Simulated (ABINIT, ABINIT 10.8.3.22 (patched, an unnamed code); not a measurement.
## A GW run on GaN (F-43m) in ABINIT, with inputs changed

What do changed inputs do to GW on GaN (F-43m)?

Calculated with ABINIT 10.8.3.22 (patched build); LDA and many-body steps on it, plane waves.

### 1. The starting structure

It takes space group F-43m (No. 216, cubic). Conventional cell: a = 4.507 Å, b = 4.507 Å, c = 4.507 Å, α = 90.00°, β = 90.00°, γ = 90.00°. Nearest to Ga lie 4 N at 1.95 Å. N has 4 Ga at 1.95 Å nearest. Farther neighbours and most contacts between anions are not listed.

The cell and positions are those that the Materials Project relaxed with its own functionals (PBE, PBE+U or r2SCAN), kept fixed. This is not the form that GaN usually takes at ambient conditions.

### 2. Screening, 4×4×4 mesh, 36 bands, screening to 141.5 eV

This step: ABINIT 10.8.3.22 (patched build); RPA screening on LDA, plane waves, norm-conserving pseudopotentials.

The RPA dielectric matrix is built and inverted for each q.

run.abi reads:

```
acell 3*1.0 Angstrom
rprim 
  0.000000000000 2.253500607500 2.253500607500
  2.253500607500 0.000000000000 2.253500607500
  2.253500607500 2.253500607500 0.000000000000
ntypat 2
znucl 31 7
natom 2
typat 1 2
xred 
  0.000000000000 0.000000000000 0.000000000000
  0.750000000000 0.750000000000 0.750000000000
pp_dirpath "pseudos"
pseudos "Ga.upf, N.upf"
ecut 36
ngkpt 4 4 4
nshiftk 1
shiftk 0 0 0
kptopt 1
chksymbreak 0
istwfk *1
occopt 1
irdwfk 1
optdriver 3
nband 36
ecuteps 5.2
inclvkb 2
awtr 1
symchi 1
indata_prefix "in"
outdata_prefix "out"
tmpdata_prefix "tmp"
```

Run with:

```
> abinit run.abi > log
```

The program printed:

```text
.Version 10.8.3.22 of ABINIT. v10.8.2 released Aug 2026.

 Symmetries : space group F-4 3 m (#216); Bravais cF (face-center cubic)
[... echo of the input left out ...]
== DATASET  1 ==================================================================
-   mpi_nproc: 1, omp_nthreads: -1 (-1 if OMP is not activated)

--- !DatasetInfo
iteration_state: {dtset: 1, }
dimensions: {natom: 2, nkpt: 8, mband: 36, nsppol: 1, nspinor: 1, nspden: 1, mpw: 1639, }
cutoff_energies: {ecut:  36.0, pawecutdg:  -1.0, }
electrons: {nelect:   1.80000000E+01, charge:   0.00000000E+00, occopt:   1.00000000E+00, tsmear:   1.00000000E-02, }

 SCREENING: Calculation of the susceptibility and dielectric matrices

 Based on a program developped by R.W. Godby, V. Olevano, G. Onida, and L. Reining.
 Incorporated in ABINIT by V. Olevano, G.-M. Rignanese, and M. Torrent.
.Using double precision arithmetic ; gwpc =  8

[... cell and pseudopotentials left out ...]
--------------------------------------------------------------------------------

 ==== K-mesh for the wavefunctions ====
 Number of points in the irreducible wedge :     8
[... list of points left out ...]
 Together with 24 symmetry operations and time-reversal symmetry
 yields    64 points in the full Brillouin Zone.

 ==== Q-mesh for the screening function ====
 Number of points in the irreducible wedge :     8
[... list of points left out ...]
 Together with 24 symmetry operations and time-reversal symmetry
 yields    64 points in the full Brillouin Zone.

 setmesh: FFT mesh size selected  =    24x   24x   24
          total number of points  =        13824

 vcoul_init : cutoff-mode = AUXILIARY_FUNCTION
 q-points for optical limit:   1
     1)      0.000010    0.000020    0.000030

- screening: taking advantage of time-reversal symmetry
- Maximum band index for partially occupied states nbvw = 9
- Remaining bands to be divided among processors   nbcw = 27
- Number of bands treated by each node ~27

 Number of electrons calculated from density =   18.0000; Expected =   18.0000
 average of density, n =  0.116539
 r_s =    1.2700
 omega_plasma =   32.9300 [eV]

 calculating chi0 at frequencies [eV] :
  1    0.000000E+00    0.000000E+00
  2    0.000000E+00    3.293002E+01

--------------------------------------------------------------------------------
  q-point number  1        q = ( 0.000000, 0.000000, 0.000000) [r.l.u.]
--------------------------------------------------------------------------------
[... chi0 elements left out ...]
 For q-point:  0.000010 0.000020 0.000030
  dielectric constant =   9.3277
  dielectric constant without local fields =   9.9624

  Average fulfillment of the sum rule on Im[epsilon] for q-point    1 :     37.25  [%]
[... wings left out ...]
  q-point number  2        q = ( 0.250000, 0.000000, 0.000000) [r.l.u.]
--------------------------------------------------------------------------------
[... chi0 elements left out ...]
  Average fulfillment of the sum rule on Im[epsilon] for q-point    2 :     56.22  [%]

 [... 6 further q-points ...]
```

It took 11 s on 1 MPI rank of Arm Neoverse V1, shared host; peak memory 0.13 GiB.

Numbers from this step:

- ε∞ with local fields, on this mesh, along the program's q direction: 9.328
- the same without local fields: 9.962
- plasma frequency: 32.93 eV
- plane waves in the screening matrix: 89

Local fields lower ε∞ by 6 %. On a Γ-centred mesh this coarse the value itself is usually too large, while a short band sum pulls it down.

### 3. Base

The self-energy is evaluated for the states that the input lists, and the levels follow from it, in one-shot runs by the linearised quasiparticle equation.

This step: G0W0 on LDA, plane waves, norm-conserving pseudopotentials.

Edit run.abi of step 2 so:

```diff
@@ -23,8 +23,15 @@
 irdwfk 1
-optdriver 3
+optdriver 4
 nband 36
+gwcalctyp 0
+ecutsigx 36
+symsigma 1
+nkptgw 1
+kptgw 
+  0.0000000000 0.0000000000 0.0000000000
+bdgw 
+  7 13
 ecuteps 5.2
-inclvkb 2
-awtr 1
-symchi 1
+irdscr 1
+ppmodel 1
 indata_prefix "in"
```

Run with:

```
> abinit run.abi > log
```

The program printed:

```text
.Version 10.8.3.22 of ABINIT. v10.8.2 released Aug 2026.

 Symmetries : space group F-4 3 m (#216); Bravais cF (face-center cubic)
[... echo of the input left out ...]
== DATASET  1 ==================================================================
-   mpi_nproc: 1, omp_nthreads: -1 (-1 if OMP is not activated)

--- !DatasetInfo
iteration_state: {dtset: 1, }
dimensions: {natom: 2, nkpt: 8, mband: 36, nsppol: 1, nspinor: 1, nspden: 1, mpw: 1639, }
cutoff_energies: {ecut:  36.0, pawecutdg:  -1.0, }
electrons: {nelect:   1.80000000E+01, charge:   0.00000000E+00, occopt:   1.00000000E+00, tsmear:   1.00000000E-02, }

 SIGMA: Calculation of the GW corrections

 Based on a program developped by R.W. Godby, V. Olevano, G. Onida, and L. Reining.
 Incorporated in ABINIT by V. Olevano, G.-M. Rignanese, and M. Torrent.
.Using double precision arithmetic ; gwpc =  8

[... cell and pseudopotentials left out ...]
--------------------------------------------------------------------------------

 ==== K-mesh for the wavefunctions ====
 Number of points in the irreducible wedge :     8
[... list of points left out ...]
 Together with 24 symmetry operations and time-reversal symmetry
 yields    64 points in the full Brillouin Zone.

 ==== Q-mesh for screening function ====
 Number of points in the irreducible wedge :     8
[... list of points left out ...]
 Together with 24 symmetry operations and time-reversal symmetry
 yields    64 points in the full Brillouin Zone.

 vcoul_init : cutoff-mode = AUXILIARY_FUNCTION
 q-points for optical limit:   1
     1)      0.000010    0.000020    0.000030
 setmesh: FFT mesh size selected  =    36x   36x   36
          total number of points  =        46656

 Number of electrons calculated from density =   18.0000; Expected =   18.0000
 average of density, n =  0.116539
 r_s =    1.2700
 omega_plasma =   32.9300 [eV]

 === KS Band Gaps ===
  >>>> For spin  1
   Minimum direct gap =   1.7696 [eV], located at k-point      :   0.0000  0.0000  0.0000
   Fundamental gap    =   1.7696 [eV], Top of valence bands at :   0.0000  0.0000  0.0000
                                       Bottom of conduction at :   0.0000  0.0000  0.0000
 SIGMA fundamental parameters:
 PLASMON POLE MODEL  1
 number of plane-waves for SigmaX                 1639
 number of plane-waves for SigmaC and W             89
 number of plane-waves for wavefunctions          1639
 number of bands                                    36
 number of independent spin polarizations            1
 number of spinorial components                      1
 number of k-points in IBZ                           8
 number of q-points in IBZ                           8
 number of symmetry operations                      24
 number of k-points in BZ                           64
 number of q-points in BZ                           64
 number of frequencies for dSigma/dE                 9
 frequency step for dSigma/dE [eV]                0.25
 number of omega for Sigma on real axis              0
 max omega for Sigma on real axis  [eV]           0.00
 zcut for avoiding poles [eV]                     0.10

 EPSILON^-1 parameters (SCR file):
 dimension of the eps^-1 matrix on file             89
 dimension of the eps^-1 matrix used                89
 number of plane-waves for wavefunctions          1639
 number of bands                                    36
 number of q-points in IBZ                           8
 number of frequencies                               2
 number of real frequencies                          1
 number of imag frequencies                          1

 matrix elements of self-energy operator (all in [eV])

 Perturbative Calculation

--- !SelfEnergy_ee
iteration_state: {dtset: 1, }
kpoint     : [   0.000,    0.000,    0.000, ]
spin       : 1
KS_gap     :    1.770
QP_gap     :    2.246
Delta_QP_KS:    0.477
data: !SigmaeeData |
     Band     E0 <VxcDFT>   SigX SigC(E0)      Z dSigC/dE  Sig(E)    E-E0       E
        7   4.956 -18.201 -21.323   3.518   0.791  -0.265 -17.887   0.314   5.270
        8   4.956 -18.201 -21.323   3.518   0.791  -0.265 -17.887   0.314   5.270
        9   4.956 -18.201 -21.323   3.518   0.791  -0.265 -17.887   0.314   5.270
       10   6.725 -14.263  -9.748  -3.543   0.814  -0.228 -13.472   0.790   7.516
       11  15.112 -12.737  -7.225  -4.495   0.829  -0.207 -11.895   0.842  15.954
       12  15.112 -12.737  -7.225  -4.495   0.829  -0.207 -11.895   0.842  15.954
       13  15.112 -12.737  -7.225  -4.495   0.829  -0.207 -11.895   0.842  15.954

== END DATASET(S) ==============================================================
================================================================================

 -outvars: echo values of variables after computation  --------
           etotal      0.0000000000E+00
            nband          36
             nkpt           8
          spgroup         216
 [... the other variables as echoed above ...]

 Calculation completed.
```

Wall time 3.3 s (1 MPI rank); peak memory 0.14 GiB.

Numbers from this step:

| Quantity | Value |
| --- | --- |
| G0W0 gap on the points computed | 2.246 eV |
| starting gap on the mesh | 1.770 eV |
| k of the valence top | 0, 0, 0 |
| k of the conduction bottom | 0, 0, 0 |
| Z at the valence top | 0.791 |
| Z at the conduction bottom | 0.814 |
| least direct G0W0 gap on the computed points | 2.246 eV |

The gap on the mesh goes from 1.77 eV to 2.25 eV, a correction of +0.48 eV.

### 4. Smaller part of the screening matrix

Edit run.abi of step 3 so:

```diff
@@ -33,3 +33,3 @@
   7 13
-ecuteps 5.2
+ecuteps 2.6
 irdscr 1
```

Run with:

```
> abinit run.abi > log
```

The program printed:

```text
.Version 10.8.3.22 of ABINIT. v10.8.2 released Aug 2026.

 Symmetries : space group F-4 3 m (#216); Bravais cF (face-center cubic)
[... echo of the input left out ...]
== DATASET  1 ==================================================================
-   mpi_nproc: 1, omp_nthreads: -1 (-1 if OMP is not activated)

--- !DatasetInfo
iteration_state: {dtset: 1, }
dimensions: {natom: 2, nkpt: 8, mband: 36, nsppol: 1, nspinor: 1, nspden: 1, mpw: 1639, }
cutoff_energies: {ecut:  36.0, pawecutdg:  -1.0, }
electrons: {nelect:   1.80000000E+01, charge:   0.00000000E+00, occopt:   1.00000000E+00, tsmear:   1.00000000E-02, }

 SIGMA: Calculation of the GW corrections

 Based on a program developped by R.W. Godby, V. Olevano, G. Onida, and L. Reining.
 Incorporated in ABINIT by V. Olevano, G.-M. Rignanese, and M. Torrent.
.Using double precision arithmetic ; gwpc =  8

[... cell and pseudopotentials left out ...]
--------------------------------------------------------------------------------

 ==== K-mesh for the wavefunctions ====
 Number of points in the irreducible wedge :     8
[... list of points left out ...]
 Together with 24 symmetry operations and time-reversal symmetry
 yields    64 points in the full Brillouin Zone.

 ==== Q-mesh for screening function ====
 Number of points in the irreducible wedge :     8
[... list of points left out ...]
 Together with 24 symmetry operations and time-reversal symmetry
 yields    64 points in the full Brillouin Zone.

 vcoul_init : cutoff-mode = AUXILIARY_FUNCTION
 q-points for optical limit:   1
     1)      0.000010    0.000020    0.000030
 setmesh: FFT mesh size selected  =    36x   36x   36
          total number of points  =        46656

 Number of electrons calculated from density =   18.0000; Expected =   18.0000
[...]
number of q-points in BZ                           64
 number of frequencies for dSigma/dE                 9
 frequency step for dSigma/dE [eV]                0.25
 number of omega for Sigma on real axis              0
 max omega for Sigma on real axis  [eV]           0.00
 zcut for avoiding poles [eV]                     0.10

 EPSILON^-1 parameters (SCR file):
 dimension of the eps^-1 matrix on file             89
 dimension of the eps^-1 matrix used                27
 number of plane-waves for wavefunctions          1639
 number of bands                                    36
 number of q-points in IBZ                           8
 number of frequencies                               2
 number of real frequencies                          1
 number of imag frequencies                          1

 matrix elements of self-energy operator (all in [eV])

 Perturbative Calculation

--- !SelfEnergy_ee
iteration_state: {dtset: 1, }
kpoint     : [   0.000,    0.000,    0.000, ]
spin       : 1
KS_gap     :    1.770
QP_gap     :    2.067
Delta_QP_KS:    0.297
data: !SigmaeeData |
     Band     E0 <VxcDFT>   SigX SigC(E0)      Z dSigC/dE  Sig(E)    E-E0       E
        7   4.956 -18.201 -21.323   3.560   0.804  -0.244 -17.849   0.352   5.308
        8   4.956 -18.201 -21.323   3.560   0.804  -0.244 -17.849   0.352   5.308
        9   4.956 -18.201 -21.323   3.560   0.804  -0.244 -17.849   0.352   5.308
       10   6.725 -14.263  -9.748  -3.728   0.826  -0.211 -13.613   0.650   7.375
       11  15.112 -12.737  -7.225  -4.479   0.832  -0.202 -11.877   0.860  15.971
       12  15.112 -12.737  -7.225  -4.479   0.832  -0.202 -11.877   0.860  15.971
       13  15.112 -12.737  -7.225  -4.479   0.832  -0.202 -11.877   0.860  15.971

== END DATASET(S) ==============================================================
================================================================================

 -outvars: echo values of variables after computation  --------
           etotal      0.0000000000E+00
            nband          36
             nkpt           8
          spgroup         216
 [... the other variables as echoed above ...]

 Calculation completed.
```

Wall time 2.6 s (1 MPI rank); peak memory 0.13 GiB.

Numbers from this step:

| Property | Result |
| --- | --- |
| G0W0 gap on the points computed | 2.067 eV |
| starting gap on the mesh | 1.770 eV |
| k of the valence top | 0, 0, 0 |
| k of the conduction bottom | 0, 0, 0 |
| Z at the valence top | 0.804 |
| Z at the conduction bottom | 0.826 |
| least direct G0W0 gap on the computed points | 2.067 eV |

### 5. Another k mesh than the file's

Edit run.abi of step 4 so:

```diff
@@ -15,3 +15,3 @@
 ecut 36
-ngkpt 4 4 4
+ngkpt 5 5 5
 nshiftk 1
@@ -33,3 +33,3 @@
   7 13
-ecuteps 2.6
+ecuteps 5.2
 irdscr 1
```

Run with:

```
> abinit run.abi > log
```

The program printed:

```text
.Version 10.8.3.22 of ABINIT. v10.8.2 released Aug 2026.

 Symmetries : space group F-4 3 m (#216); Bravais cF (face-center cubic)
================================================================================
 Values of the parameters that define the memory need of the present run
     intxc =       0    ionmov =       0      iscf =       7    lmnmax =       6
     lnmax =       6     mgfft =      36  mpssoang =       3    mqgrid =    3001
     natom =       2  nloc_mem =       1    nspden =       1   nspinor =       1
    nsppol =       1      nsym =      24    n1xccc =    2501    ntypat =       2
    occopt =       1   xclevel =       1
-    mband =          36        mffmem =           1         mkmem =          10
       mpw =        1639          nfft =       46656          nkpt =          10
================================================================================
  Rough estimation (10% accuracy) of disk space for files :
================================================================================

--------------------------------------------------------------------------------
------------- Echo of variables that govern the present computation ------------
--------------------------------------------------------------------------------
 -outvars: echo values of preprocessed input variables --------
            acell      1.8897261259E+00  1.8897261259E+00  1.8897261259E+00 Bohr

             bdgw           7      13
      chksymbreak           0
             ecut      3.60000000E+01 Hartree
          ecuteps      5.20000000E+00 Hartree
         ecutsigx      3.60000000E+01 Hartree
          ecutwfn      3.60000000E+01 Hartree
-          fftalg         112
           irdscr           1
           irdwfk           1

              ixc       -1012
[...]
SIGMA: Calculation of the GW corrections

 Based on a program developped by R.W. Godby, V. Olevano, G. Onida, and L. Reining.
 Incorporated in ABINIT by V. Olevano, G.-M. Rignanese, and M. Torrent.
.Using double precision arithmetic ; gwpc =  8

 Real(R)+Recip(G) space primitive vectors, cartesian coordinates (Bohr,Bohr^-1):
 R(1)=  0.0000000  4.2584990  4.2584990  G(1)= -0.1174123  0.1174123  0.1174123
 R(2)=  4.2584990  0.0000000  4.2584990  G(2)=  0.1174123 -0.1174123  0.1174123
 R(3)=  4.2584990  4.2584990  0.0000000  G(3)=  0.1174123  0.1174123 -0.1174123
 Unit cell volume ucvol=  1.5445417E+02 bohr^3
 Angles (23,13,12)=  6.00000000E+01  6.00000000E+01  6.00000000E+01 degrees

--- Pseudopotential description ------------------------------------------------
- Ga Generated using ONCVPSP code by D. R. Hamann
- 31.00000  13.00000  180309                  znucl, zion, pspdat
12 -1012 2 -1 1858                            pspcod,pspxc,lmax,lloc,mmax
     nproj     2     2     2
  pspatm : epsatm=   24.58383104
         --- l  ekb(1:nproj) -->
[...]
pspatm: atomic psp has been read  and splines computed

- N Generated using ONCVPSP code by D. R. Hamann
-  7.00000   5.00000  180309                  znucl, zion, pspdat
12 -1012 1 -1 1058                            pspcod,pspxc,lmax,lloc,mmax
     nproj     2     2     0
  pspatm : epsatm=    5.30777321
         --- l  ekb(1:nproj) -->
             0    7.408032    0.617798
             1   -4.361519   -1.032581
 pspatm: atomic psp has been read  and splines computed

   5.38048876E+02                                ecore*ucvol(ha*bohr**3)
--------------------------------------------------------------------------------

--- !ERROR
message: |
    Cannot continue, basic dimensions/parameters reported in the header do not agree with input file.
    Check consistency between the content of the WFK external file and the input file.

--- from the log ---
Cannot continue, basic dimensions/parameters reported in the header do not agree with input file.
    Check consistency between the content of the WFK external file and the input file.
```

It took 1.6 s on 1 MPI rank; peak memory 0.05 GiB.

The run stopped with an error after 1.6 s.

The program's words: Cannot continue, basic dimensions/parameters reported in the header do not agree with input file. Check consistency between the content of the WFK external file and the input file.

The fault put into this input: another k mesh than the file's.

### 6. Side by side

Times are wall times on 1 MPI rank of Arm Neoverse V1, shared host, good to a factor of about two. A run's time includes the screening step that it read.

```
                                 run   mesh  bands  screening cutoff (eV)  DFT gap (eV)  gap on the mesh (eV)  direct (eV)  ε∞ used  time
                                base  4×4×4     36                  141.5         1.770                 2.246        2.246     9.33  14 s
smaller part of the screening matrix  4×4×4     36                   70.7         1.770                 2.067        2.067     9.33  13 s
```

### 7. What came out

| Quantity | Value |
| --- | --- |
| base | 2.246 eV |
| smaller part of the screening matrix | 2.067 eV |
| known limits | not at the basis limit; exchange with frozen shells missing; no spin-orbit coupling; coarse k mesh |

**Reading.** Smaller part of the screening matrix: −0.179 eV against base (keys changed: ecuteps). Bands and cutoff are finite, so the gap is not at the basis limit. The miss can reach some tenths of an eV and take either sign; the mesh is an error of its own. In the G0W0 runs levels were corrected at 1 k point alone, so a gap called «on the mesh» is the least over those, and an edge elsewhere would be missed. The 4×4×4 mesh is coarse for this cell, which bears on the long-range parts of exchange and screening. The norm-conserving file of at least one element keeps a d shell over frozen s and p shells of the same row. Exchange with those shells is missing from the self-energy, an error of 0.3 to 0.9 eV in cases checked, whose sign depends on which edge lies on those atoms. The many-body steps are scalar-relativistic: spin-orbit coupling is not in them.

[Paths, hosts, dates, memory and timing lines, banners, echoed tables and standing remarks are left out of the program output.]

[Logs are printed without paths, hosts, clocks, repeated set-up lines and the standing remarks that a program may print on its own settings, such as how far it seeks lower states.]

[Runs of the session that timed out or met a known fault of the program may be left out.]

[Hosts, paths, dates, database ids (printed as entryN), source tags and the programs' standing remarks are cut or masked in the printed files.]

[G0W0 gaps are taken among the corrected bands and points alone; a level outside them can change the order at an edge.]

[Where the unnamed code stands beside ABINIT at settings called matched, ABINIT's density can come from a denser mesh and the files from another edition; pairs whose starting gaps differed by over 0.03 eV were left out, so agreement reads better than it is.]
